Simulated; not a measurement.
# The valence band of H6C2SO2 as photoemission sees it, part 3 of 3

Aim: the valence spectrum of H6C2SO2 from He I to hard X-rays, and which orbitals make each feature.

DFT, PBE, plane-wave PAW, default files, scalar-relativistic (the session's first sound run).

So far. Step 2 (Self-consistent run, DOS and bands): At this level the gap is 6.38 eV on the path. Step 3 (With PBEsol): At this level the gap is 6.26 eV on the path.

### Step 4. With RPBE (continued)

Level of this step: DFT, RPBE, plane-wave PAW, default files, scalar-relativistic.

Maxima picked by a test of local sharpness, so broad peaks and shoulders can be missing; peaks within 0.45 eV of a curve's cut are left out. Valence peaks, by row, the first 40 of 41 rows:

```
photon energy (eV)  binding energy (eV)  height (% of the maximum within 13 eV)  main shell  its share (%)
                60                21.29                                   9.826        O 2s          55.33
                60                18.44                                   10.94        O 2s          78.45
                60                12.99                                   11.19        C 2s           51.9
                60                11.44                                   11.53        C 2s          72.48
                60                7.744                                   16.27        O 2p          33.57
                60                5.244                                   47.38        O 2p           56.8
                60                3.144                                   43.43        C 2p           46.7
                60                1.444                                    72.8        O 2p          92.16
                60               0.8941                                   70.74        O 2p          95.91
                60               0.4941                                     100        O 2p          94.22
               150                21.29                                   26.24        O 2s          68.12
               150                18.44                                   34.02        O 2s          82.93
               150                12.99                                   26.19        C 2s          44.26
               150                11.44                                   23.26        C 2s          71.76
               150                7.744                                   28.37        O 2s          38.94
               150                5.244                                   64.15        O 2p          42.06
               150                3.794                                   33.87        O 2p           48.7
               150                3.144                                    37.7        O 2p          46.38
               150                1.444                                   72.04        O 2p          93.38
               150               0.8941                                   70.51        O 2p          96.47
               150               0.4941                                     100        O 2p          94.46
              1487                21.29                                   124.3        O 2s           59.4
              1487                18.44                                   127.6        O 2s          91.32
              1487                12.99                                   86.15        O 2s          35.54
              1487                11.44                                   54.79        C 2s          74.18
              1487                7.744                                     100        O 2s          45.63
              1487                5.194                                    99.1        O 2s          60.32
              1487                3.844                                   29.18        O 2s          57.82
              1487                3.144                                   27.35        O 2s          53.61
              1487                1.444                                   25.89        O 2p          67.13
              1487               0.8941                                   21.03        O 2p          83.56
              1487               0.4941                                   31.63        O 2p          77.16
              5950                21.29                                   127.3        S 3s          52.56
              5950                18.44                                   99.48        O 2s             94
              5950                12.99                                   72.43        S 3s          36.92
              5950                11.44                                   35.16        C 2s          76.62
              5950                7.744                                     100        S 3s           54.4
              5950                5.144                                   60.93        O 2s          80.05
              5950                3.894                                   17.62        O 2s          77.11
              5950                1.444                                   11.02        S 3s           48.1
```

Spectra as before, but with a recipe of its own (widths, and in some runs the light), which changes peak heights and what is resolved: Gaussian 0.1 eV, Lorentzian 0.2 eV plus 0.05 times the binding energy, linear light, analyser at 10°, Fermi edge at 20 K; some photon energies differ too.

The two runs compared:

| quantity | this run | base run | difference |
| --- | --- | --- | --- |
| gap on the path (eV) | 6.5843 | 6.3785 | 0.206 |
| least direct gap on the path (eV) | 6.5843 | 6.3785 | 0.206 |
| gap on the k-mesh (eV) | 6.5843 | 6.3785 | 0.206 |

One result that differs is the gap on the path, 6.58 eV against 6.38 eV.

At this level the gap is 6.58 eV on the path.

### Step 5. Another try

In this try the input is made faulty on purpose, to show what that does.

This step: DFT, PBE, plane-wave PAW, default files, scalar-relativistic; changed: crystal.atoms[0].spin = 2.0, scf.max_iter = 100.

The input, input.yaml:

```yaml
crystal:
  lattice:
    - [3.564495, -3.96597, 0.0]
    - [3.564495, 3.96597, 0.0]
    - [0.0, 0.0, 7.17658]
  atoms:
    - { symbol: S, position: [0.1443, 0.8557, 0.75], spin: 2.0 }
    - { symbol: S, position: [0.8557, 0.1443, 0.25] }
    - { symbol: O, position: [0.77852, 0.8771, 0.25] }
    - { symbol: O, position: [0.22148, 0.1229, 0.75] }
    - { symbol: O, position: [0.8771, 0.77852, 0.75] }
    - { symbol: O, position: [0.1229, 0.22148, 0.25] }
    - { symbol: C, position: [0.71864, 0.28136, 0.05721] }
    - { symbol: C, position: [0.28136, 0.71864, 0.55721] }
    - { symbol: C, position: [0.28136, 0.71864, 0.94279] }
    - { symbol: C, position: [0.71864, 0.28136, 0.44279] }
    - { symbol: H, position: [0.48639, 0.76513, 0.93668] }
    - { symbol: H, position: [0.51361, 0.23487, 0.43668] }
    - { symbol: H, position: [0.76513, 0.48639, 0.06332] }
    - { symbol: H, position: [0.23487, 0.51361, 0.56332] }
    - { symbol: H, position: [0.51361, 0.23487, 0.06332] }
    - { symbol: H, position: [0.48639, 0.76513, 0.56332] }
    - { symbol: H, position: [0.23487, 0.51361, 0.93668] }
    - { symbol: H, position: [0.76513, 0.48639, 0.43668] }
    - { symbol: H, position: [0.79577, 0.20423, 0.93325] }
    - { symbol: H, position: [0.20423, 0.79577, 0.43325] }
    - { symbol: H, position: [0.20423, 0.79577, 0.06675] }
    - { symbol: H, position: [0.79577, 0.20423, 0.56675] }
kpoints:
  mp_grid: { grid: [4, 4, 4] }
scf:
  occupations: { method: fermi_dirac, width: 0.02 }
  n_extra_bands: 40
  max_iter: 100
hamiltonian:
  xc: pbe
  pseudopotentials: { kind: paw }
output:
  forces: true
  stress: true
  dos:
    projected:
      site_lists:
        S1: [0, 1]
        O3: [2, 3, 4, 5]
        C7: [6, 7, 8, 9]
        H11: [10, 11, 12, 13, 14, 15, 16, 17]
        H19: [18, 19, 20, 21]
    de: 0.05
    e_range: [-30, 12]
    nscf_kmesh: { grid: [8, 8, 6] }
```

Command:

```sh
dft run input.yaml --threads 2 --pin off --max-ram 4096MiB --backend cpu --events-out ev --progress --plain --runs-dir out
```

Numbers of over 12 decimals in the logs are rounded to 6 here.

The log of the run:

```text
Error: inconsistent input (magnetization.spin_polarized): false but per-atom `spin:`, `per_species`, `initial_magnetization`, `magnetic_field`, or `spin_locking` is set
```

The job ended after 0.02 s (2 threads of Arm Neoverse V2, shared host; peak memory 0.031 GiB).

The program refused the input before any cycle.

The program's message: “Error: inconsistent input (magnetization.spin_polarized): false but per-atom `spin:`, `per_species`, `initial_magnetization`, `magnetic_field`, or `spin_locking` is set”

The change that led to it: crystal.atoms[0].spin = 2.0.

### Step 6. What came out

- least gap on the mesh and the path: 6.38 eV
- strongest listed peak within 13 eV of the zero, at 1486.7 eV: 5.2 eV binding, mostly O 2s
- PBE (53 s on 2 threads): gap 6.38 eV, highest Al Kα peak within 13 eV at 5.2 eV (O 2s)
- PBEsol (55 s on 2 threads): gap 6.26 eV, highest Al Kα peak within 13 eV at 5.2 eV (O 2s)
- RPBE (54 s on 2 threads): gap 6.58 eV, highest Al Kα peak within 13 eV at 7.7 eV (O 2s)

**Reading.** H6C2SO2 is an insulator or semiconductor at the base level (gap 6.38 eV), and its valence spectrum changes with photon energy as the shells' cross sections do. At 1486.7 eV the valence spectrum has its highest listed peaks within 13 eV at 0.4 eV (O 2p), 5.2 eV (O 2s), 7.7 eV (mixed, O 2s leading), 11.4 eV (C 2s) and 12.9 eV (mixed, O 2s leading). The shell named is the one with most of the intensity, cross sections included, not always the one with most states there. In the main run, from 1486.7 eV towards hard X-rays the S 3s share grows by 17 points, as its cross section falls more slowly with photon energy than those of the shells it gains on. With PBEsol, the gap on the path moves from 6.38 to 6.26 eV. With RPBE, the gap on the path moves from 6.38 to 6.58 eV. At 60 eV the area is led by O 2p (60 %), at 9251.7 eV by O 2s (53 %), since cross sections fall faster with photon energy for shells of higher angular momentum. These are Kohn–Sham levels; self-energy shifts and satellites are missing. Each run has its own recipe for the spectra (widths, photon energies, in some runs the light), so peak heights and places can differ between runs for that reason too. Semilocal Kohn–Sham gaps are too small as a rule.

[Logs are printed without paths, hosts, clocks, repeated set-up lines and the standing remarks that a program may print on its own settings, such as how far it seeks lower states.]

[Hosts, paths, dates, database ids (printed as entryN), source tags and the programs' standing remarks are cut or masked in the printed files.]

[Maps of the electrostatic potential energy from the program leave out the sawtooth potential of an applied field or a dipole correction, so their vacuum need not be flat; work functions include it.]

[Peak lists hold at most the 14 tallest peaks of each spectrum; further lines can be left out.]
